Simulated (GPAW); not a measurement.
## Cost against accuracy in the optics of BP

How far do the settings move the optical read-outs of BP?

Program: GPAW 26.7.0. Level of theory: DFT, PBE, plane-wave PAW (GPAW data sets), scalar-relativistic, RPA, optical limit. Results are calculated unless marked as measured.

## (1) Starting point

The structure is cubic, space group F-43m (No. 216). Conventional cell: a = 4.538 Å, b = 4.538 Å, c = 4.538 Å, α = 90.00°, β = 90.00°, γ = 90.00°. Nearest to P lie 4 B at 1.97 Å. Nearest to B lie 4 P at 1.97 Å. Farther neighbours are not listed.

Structure file:

```xyz
2
Lattice="0.0000 2.2690 2.2690 2.2690 0.0000 2.2690 2.2690 2.2690 0.0000" Properties=species:S:1:pos:R:3 pbc="T T T"
P     3.4035    3.4035    3.4035
B     0.0000    0.0000    0.0000
```

## (2) Bands for the response

At the fixed density, many empty bands are solved on the mesh of the response, since the spectrum sums over them.

This step: DFT, PBE, plane-wave PAW (GPAW data sets), scalar-relativistic, bands at fixed density (GPAW 26.7.0).

Contents of nscf.py:

```python
from ase.dft.bandgap import bandgap
from gpaw import GPAW, FermiDirac

calc = GPAW('gs.gpw').fixed_density(kpts={'size': (15, 15, 15), 'gamma': True}, nbands=26, convergence={'bands': 20},
                                    occupations=FermiDirac(0.001), txt='nscf.txt')
print('gap (eV)', bandgap(calc, output=None)[0])
print('direct gap (eV)', bandgap(calc, direct=True, output=None)[0])
print('top band over the Fermi level (eV)', min(calc.get_eigenvalues(kpt=k)[19] for k in range(len(calc.get_ibz_k_points()))) - calc.get_fermi_level())
calc.write('full.gpw', mode='all')
```

On the command line:

```bash
$ OMP_NUM_THREADS=1 python nscf.py
```

Numbers of over 12 decimals in the logs are rounded to 6 here.

What it wrote:

```text
Diagonalizing LCAO Hamiltonian
Converting LCAO to pw mode
convergence criteria:
- Maximum integral of absolute [eigenst]ate change: 4e-08 eV^2 / valence electron
maximum number of iterations: 150

SCF iterations
|iter     |      energy | eigst |  dens |
|iter:   1||             | +3.27 |       |
|iter:   2||             | +1.53 |       |
|iter:   3||             | -0.81 |       |
|iter:   4||             | -2.55 |       |
|iter:   5||             | -4.48 |       |
|iter:   6||             | -6.08 |       |
|iter:   7||             | -7.22 |       |
|iter:   8||             | -8.23c|       |
SCF steps: 8
  __  _  _
 | _ |_)|_||  |
 |__||  | ||/\| - 26.7.0

Versions:
  Python: 3.12.14
  ASE:    3.29.0
  Numpy:  2.5.5
  Scipy:  1.18.1
  Libxc:  7.0.0

Input parameters:
  mode=PW(ecut=550.0),
  convergence={'bands': 20},
  gpts=array([18, 18, 18]),
  kpts=MonkhorstPack(size=(15, 15, 15), gamma=True),
  maxiter=150,
  nbands=26,
  occupations=Occupations(name='fermi-dirac', width=0.001, fixmagmom=False),
  parallel={},
  xc=XC(name='PBE')

--- standard output ---
gap (eV) 1.245286
direct gap (eV) 3.405526
top band over the Fermi level (eV) 30.105842
```

The job ended after 32 s (1 thread of Arm Neoverse V2, shared host; peak memory 0.18 GiB).

Numbers from this step:

```
gap on the k-mesh      : 1.245 eV
direct gap on the mesh : 3.406 eV
```

## (3) Dielectric function, RPA

Transitions between filled and empty bands, summed over the zone, give the optical response, so mesh, band count and broadening shape it.

The induced potential is part of this response.

This step: DFT, PBE, plane-wave PAW (GPAW data sets), scalar-relativistic, RPA, optical limit (GPAW 26.7.0).

Contents of df.py:

```python
from gpaw.response.df import DielectricFunction

df = DielectricFunction('full.gpw', frequencies={'type': 'nonlinear', 'domega0': 0.03, 'omega2': 8},
                        ecut=70,
                        eta=0.12,
                        nbands=20,
                        txt='df.txt')
for direction in ['x']:
    df.get_dielectric_function(xc='RPA', direction=direction, filename=f'df_{direction}.csv')
```

On the command line:

```bash
$ OMP_NUM_THREADS=1 python df.py
```

What it wrote:

```text
Using integrator: PointIntegrator
NonLinearFrequencyDescriptor(from 0.000 to 52.646 eV, 472 points)
Nonperiodic BCs:  [False False False]
Using integrator: PointIntegrator
NonLinearFrequencyDescriptor(from 0.000 to 52.646 eV, 472 points)
Nonperiodic BCs:  [False False False]

Calculating chi0 body with:
    Ground state adapter containing:
    Number of spins: 1
    Number of kpoints: 3375
    Number of irreducible kpoints: 120
    Number of completely occupied states: 4
    Number of partially occupied states: 4

    Linear response parametrization:
    q_c: [0.0, 0.0, 0.0]
[...]
Calculating chi0 optical extensions with:
    Ground state adapter containing:
    Number of spins: 1
    Number of kpoints: 3375
    Number of irreducible kpoints: 120
    Number of completely occupied states: 4
    Number of partially occupied states: 4

    Linear response parametrization:
    Number of frequency points: 472
    Planewave cutoff: 70.0
    Number of bands: 20
    Number of planewaves: 27
    Broadening (eta): 0.12
Integrating chi0 head and wings.

Symmetries of q_c:
    Direct symmetries (Uq -> q): 24
    Indirect symmetries (TUq -> q): 24
In total 48 allowed symmetries.

120 groups of equivalent kpoints. 96.444444% reduction.

Integral kind: spectral function wings
```

It took 4.6 s on 1 thread; peak memory 0.21 GiB.

Read-outs, printed or worked out from the files:

* electronic dielectric constant ε∞, mean over x, y and z (by symmetry where fewer were run): 8.816
* main peak of Im epsilon, first axis: 5.794 eV

The Im ε, E ∥ x has structure finer than the step of the table below, so its rows give means over 0.5 eV, whole bins alone (the curve runs from 0 to 14.0 eV). Peaks (eV: height): 5.82: 30.4, 6.44: 30.0.

Values under the direct gap are tails of Lorentzian lines. Table of Im ε, E ∥ x by photon energy; means over each step:

| photon energy (eV) | Im ε, E ∥ x |
| --- | --- |
| 0.5 | 0.0273 |
| 1.0 | 0.0579 |
| 1.5 | 0.0960 |
| 2.0 | 0.150 |
| 2.5 | 0.242 |
| 3.0 | 0.481 |
| 3.5 | 2.17 |
| 4.0 | 4.23 |
| 4.5 | 6.86 |
| 5.0 | 10.3 |
| 5.5 | 20.3 |
| 6.0 | 23.7 |
| 6.5 | 23.3 |
| 7.0 | 11.8 |
| 7.5 | 7.26 |
| 8.0 | 7.29 |
| 8.5 | 7.65 |
| 9.0 | 5.23 |
| 9.5 | 3.26 |
| 10.0 | 2.67 |
| 10.5 | 2.98 |
| 11.0 | 2.84 |
| 11.5 | 2.25 |
| 12.0 | 1.51 |
| 12.5 | 1.56 |
| 13.0 | 1.47 |
| 13.5 | 1.32 |

## (4) Scissors of 2 eV

A scissors shift moves all empty bands up rigidly, as a cheap stand-in for the quasiparticle correction.

Edit df.py of step 3 so:

```diff
@@ -6,2 +6,3 @@
                         nbands=20,
+                        eshift=2,
                         txt='df.txt')
```

On the command line:

```bash
$ OMP_NUM_THREADS=1 python df.py
```

What it wrote:

```text
Using integrator: PointIntegrator
NonLinearFrequencyDescriptor(from 0.000 to 52.646 eV, 472 points)
Nonperiodic BCs:  [False False False]
Using integrator: PointIntegrator
NonLinearFrequencyDescriptor(from 0.000 to 52.646 eV, 472 points)
Nonperiodic BCs:  [False False False]

Calculating chi0 body with:
    Ground state adapter containing:
    Number of spins: 1
    Number of kpoints: 3375
    Number of irreducible kpoints: 120
    Number of completely occupied states: 4
    Number of partially occupied states: 4

    Linear response parametrization:
    q_c: [0.0, 0.0, 0.0]
[...]
Calculating chi0 optical extensions with:
    Ground state adapter containing:
    Number of spins: 1
    Number of kpoints: 3375
    Number of irreducible kpoints: 120
    Number of completely occupied states: 4
    Number of partially occupied states: 4

    Linear response parametrization:
    Number of frequency points: 472
    Planewave cutoff: 70.0
    Number of bands: 20
    Number of planewaves: 27
    Broadening (eta): 0.12
Integrating chi0 head and wings.

Symmetries of q_c:
    Direct symmetries (Uq -> q): 24
    Indirect symmetries (TUq -> q): 24
In total 48 allowed symmetries.

120 groups of equivalent kpoints. 96.444444% reduction.

Integral kind: spectral function wings
```

Wall time 4.6 s (1 thread); peak memory 0.21 GiB.

Read-outs, printed or worked out from the files:

```
electronic dielectric constant ε∞, mean over x, y and z (by symmetry where fewer were run) : 6.955
main peak of Im epsilon, first axis                                                        : 7.789 eV
```

The Im ε has structure finer than the step of the table below, so its rows give means over 0.5 eV, whole bins alone (the curve runs from 0 to 14.0 eV). Peaks (eV: height): base run 5.82: 30.4, 6.44: 30.0; scissors of 2 eV 7.79: 30.5, 8.45: 29.7.

The runs together. The Im ε by photon energy; means over each step:

| photon energy (eV) | base run | scissors of 2 eV |
| --- | --- | --- |
| 0.5 | 0.0273 | 0.0108 |
| 1.0 | 0.0579 | 0.0222 |
| 1.5 | 0.0960 | 0.0348 |
| 2.0 | 0.150 | 0.0496 |
| 2.5 | 0.242 | 0.0677 |
| 3.0 | 0.481 | 0.0913 |
| 3.5 | 2.17 | 0.124 |
| 4.0 | 4.23 | 0.174 |
| 4.5 | 6.86 | 0.263 |
| 5.0 | 10.3 | 0.502 |
| 5.5 | 20.3 | 2.19 |
| 6.0 | 23.7 | 4.27 |
| 6.5 | 23.3 | 6.89 |
| 7.0 | 11.8 | 10.4 |
| 7.5 | 7.26 | 20.4 |
| 8.0 | 7.29 | 23.8 |
| 8.5 | 7.65 | 23.4 |
| 9.0 | 5.23 | 11.9 |
| 9.5 | 3.26 | 7.34 |
| 10.0 | 2.67 | 7.35 |
| 10.5 | 2.98 | 7.71 |
| 11.0 | 2.84 | 5.30 |
| 11.5 | 2.25 | 3.30 |
| 12.0 | 1.51 | 2.70 |
| 12.5 | 1.56 | 3.02 |
| 13.0 | 1.47 | 2.87 |
| 13.5 | 1.32 | 2.28 |

ε∞ goes from 8.82 to 6.96 and the main peak goes from 5.79 to 7.79 eV, at about the same cost with the bands' step included (this step alone took 4.6 s, against 4.6 s).

## (5) Scissors of 3 eV

The gap is opened by hand; the transitions move up and the static response falls.

Edit df.py of step 4 so:

```diff
@@ -6,3 +6,3 @@
                         nbands=20,
-                        eshift=2,
+                        eshift=3,
                         txt='df.txt')
```

On the command line:

```bash
$ OMP_NUM_THREADS=1 python df.py
```

What it wrote:

```text
Using integrator: PointIntegrator
NonLinearFrequencyDescriptor(from 0.000 to 52.646 eV, 472 points)
Nonperiodic BCs:  [False False False]
Using integrator: PointIntegrator
NonLinearFrequencyDescriptor(from 0.000 to 52.646 eV, 472 points)
Nonperiodic BCs:  [False False False]

Calculating chi0 body with:
    Ground state adapter containing:
    Number of spins: 1
    Number of kpoints: 3375
    Number of irreducible kpoints: 120
    Number of completely occupied states: 4
    Number of partially occupied states: 4

    Linear response parametrization:
    q_c: [0.0, 0.0, 0.0]
[...]
Calculating chi0 optical extensions with:
    Ground state adapter containing:
    Number of spins: 1
    Number of kpoints: 3375
    Number of irreducible kpoints: 120
    Number of completely occupied states: 4
    Number of partially occupied states: 4

    Linear response parametrization:
    Number of frequency points: 472
    Planewave cutoff: 70.0
    Number of bands: 20
    Number of planewaves: 27
    Broadening (eta): 0.12
Integrating chi0 head and wings.

Symmetries of q_c:
    Direct symmetries (Uq -> q): 24
    Indirect symmetries (TUq -> q): 24
In total 48 allowed symmetries.

120 groups of equivalent kpoints. 96.444444% reduction.

Integral kind: spectral function wings
```

Elapsed: 4.7 s, on 1 thread; peak memory 0.21 GiB.

Numbers from this step:

```
electronic dielectric constant ε∞, mean over x, y and z (by symmetry where fewer were run) : 6.335
main peak of Im epsilon, first axis                                                        : 8.792 eV
```

The Im ε has structure finer than the step of the table below, so its rows give means over 0.5 eV, whole bins alone (the curve runs from 0 to 14.0 eV). Peaks (eV: height): base run 5.82: 30.4, 6.44: 30.0; scissors of 3 eV 8.77: 30.3, 9.42: 29.9.

The runs together. Table of Im ε by photon energy; means over each step:

| photon energy (eV) | base run | scissors of 3 eV |
| --- | --- | --- |
| 0.5 | 0.0273 | 0.00751 |
| 1.0 | 0.0579 | 0.0153 |
| 1.5 | 0.0960 | 0.0238 |
| 2.0 | 0.150 | 0.0333 |
| 2.5 | 0.242 | 0.0444 |
| 3.0 | 0.481 | 0.0579 |
| 3.5 | 2.17 | 0.0751 |
| 4.0 | 4.23 | 0.0978 |
| 4.5 | 6.86 | 0.130 |
| 5.0 | 10.3 | 0.180 |
| 5.5 | 20.3 | 0.268 |
| 6.0 | 23.7 | 0.507 |
| 6.5 | 23.3 | 2.20 |
| 7.0 | 11.8 | 4.28 |
| 7.5 | 7.26 | 6.91 |
| 8.0 | 7.29 | 10.4 |
| 8.5 | 7.65 | 20.4 |
| 9.0 | 5.23 | 23.9 |
| 9.5 | 3.26 | 23.4 |
| 10.0 | 2.67 | 11.9 |
| 10.5 | 2.98 | 7.36 |
| 11.0 | 2.84 | 7.37 |
| 11.5 | 2.25 | 7.74 |
| 12.0 | 1.51 | 5.31 |
| 12.5 | 1.56 | 3.32 |
| 13.0 | 1.47 | 2.71 |
| 13.5 | 1.32 | 3.04 |

ε∞ goes from 8.82 to 6.33 and the main peak goes from 5.79 to 8.79 eV, at about the same cost with the bands' step included (this step alone took 4.7 s, against 4.6 s).

## (6) ALDA kernel

The adiabatic LDA kernel adds short-range exchange and correlation to the response; in crystals it binds no excitons.

This step: DFT, PBE, plane-wave PAW (GPAW data sets), scalar-relativistic, linear-response TDDFT with the ALDA kernel, optical limit (GPAW 26.7.0).

Contents of df.py:

```python
from gpaw.response.df import DielectricFunction

df = DielectricFunction('full.gpw', frequencies={'type': 'nonlinear', 'domega0': 0.03, 'omega2': 8},
                        ecut=70,
                        eta=0.12,
                        nbands=20,
                        txt='df.txt')
for direction in ['x']:
    df.get_dielectric_function(xc='ALDA', direction=direction, filename=f'df_{direction}.csv')
```

On the command line:

```bash
$ OMP_NUM_THREADS=1 python df.py
```

What it wrote:

```text
Using integrator: PointIntegrator
NonLinearFrequencyDescriptor(from 0.000 to 52.646 eV, 472 points)
Nonperiodic BCs:  [False False False]
Using integrator: PointIntegrator
NonLinearFrequencyDescriptor(from 0.000 to 52.646 eV, 472 points)
Nonperiodic BCs:  [False False False]

Calculating chi0 body with:
    Ground state adapter containing:
    Number of spins: 1
    Number of kpoints: 3375
    Number of irreducible kpoints: 120
    Number of completely occupied states: 4
    Number of partially occupied states: 4

    Linear response parametrization:
    q_c: [0.0, 0.0, 0.0]
[...]
Calculating chi0 optical extensions with:
    Ground state adapter containing:
    Number of spins: 1
    Number of kpoints: 3375
    Number of irreducible kpoints: 120
    Number of completely occupied states: 4
    Number of partially occupied states: 4

    Linear response parametrization:
    Number of frequency points: 472
    Planewave cutoff: 70.0
    Number of bands: 20
    Number of planewaves: 27
    Broadening (eta): 0.12
Integrating chi0 head and wings.

Symmetries of q_c:
    Direct symmetries (Uq -> q): 24
    Indirect symmetries (TUq -> q): 24
In total 48 allowed symmetries.

120 groups of equivalent kpoints. 96.444444% reduction.

Integral kind: spectral function wings
```

The job ended after 5.2 s (1 thread; peak memory 0.35 GiB).

Read-outs, printed or worked out from the files:

| Property | Result |
| --- | --- |
| electronic dielectric constant ε∞, mean over x, y and z (by symmetry where fewer were run) | 9.233 |
| main peak of Im epsilon, first axis | 5.763 eV |

The Im ε has structure finer than the step of the table below, so its rows give means over 0.5 eV, whole bins alone (the curve runs from 0 to 14.0 eV). Peaks (eV: height): base run 5.82: 30.4, 6.44: 30.0; ALDA kernel 5.77: 33.8, 6.39: 30.4.

The runs together. Im ε against photon energy; means over each step:

| photon energy (eV) | base run | ALDA kernel |
| --- | --- | --- |
| 0.5 | 0.0273 | 0.0295 |
| 1.0 | 0.0579 | 0.0625 |
| 1.5 | 0.0960 | 0.104 |
| 2.0 | 0.150 | 0.162 |
| 2.5 | 0.242 | 0.262 |
| 3.0 | 0.481 | 0.519 |
| 3.5 | 2.17 | 2.31 |
| 4.0 | 4.23 | 4.55 |
| 4.5 | 6.86 | 7.56 |
| 5.0 | 10.3 | 11.8 |
| 5.5 | 20.3 | 23.9 |
| 6.0 | 23.7 | 25.5 |
| 6.5 | 23.3 | 23.2 |
| 7.0 | 11.8 | 11.3 |
| 7.5 | 7.26 | 7.20 |
| 8.0 | 7.29 | 7.45 |
| 8.5 | 7.65 | 7.41 |
| 9.0 | 5.23 | 4.90 |
| 9.5 | 3.26 | 3.09 |
| 10.0 | 2.67 | 2.62 |
| 10.5 | 2.98 | 2.94 |
| 11.0 | 2.84 | 2.68 |
| 11.5 | 2.25 | 2.10 |
| 12.0 | 1.51 | 1.44 |
| 12.5 | 1.56 | 1.52 |
| 13.0 | 1.47 | 1.41 |
| 13.5 | 1.32 | 1.25 |

ε∞ goes from 8.82 to 9.23 and the main peak goes from 5.79 to 5.76 eV, at about the same cost with the bands' step included (this step alone took 5.2 s, against 4.6 s).

[end of part 1 of 2]

[Machine, clock and banner lines and Python warnings are left out of the logs.]

[Logs are printed without paths, hosts, clocks, repeated set-up lines and the standing remarks that a program may print on its own settings, such as how far it seeks lower states.]

[Hosts, paths, dates, database ids (printed as entryN), source tags and the programs' standing remarks are cut or masked in the printed files.]
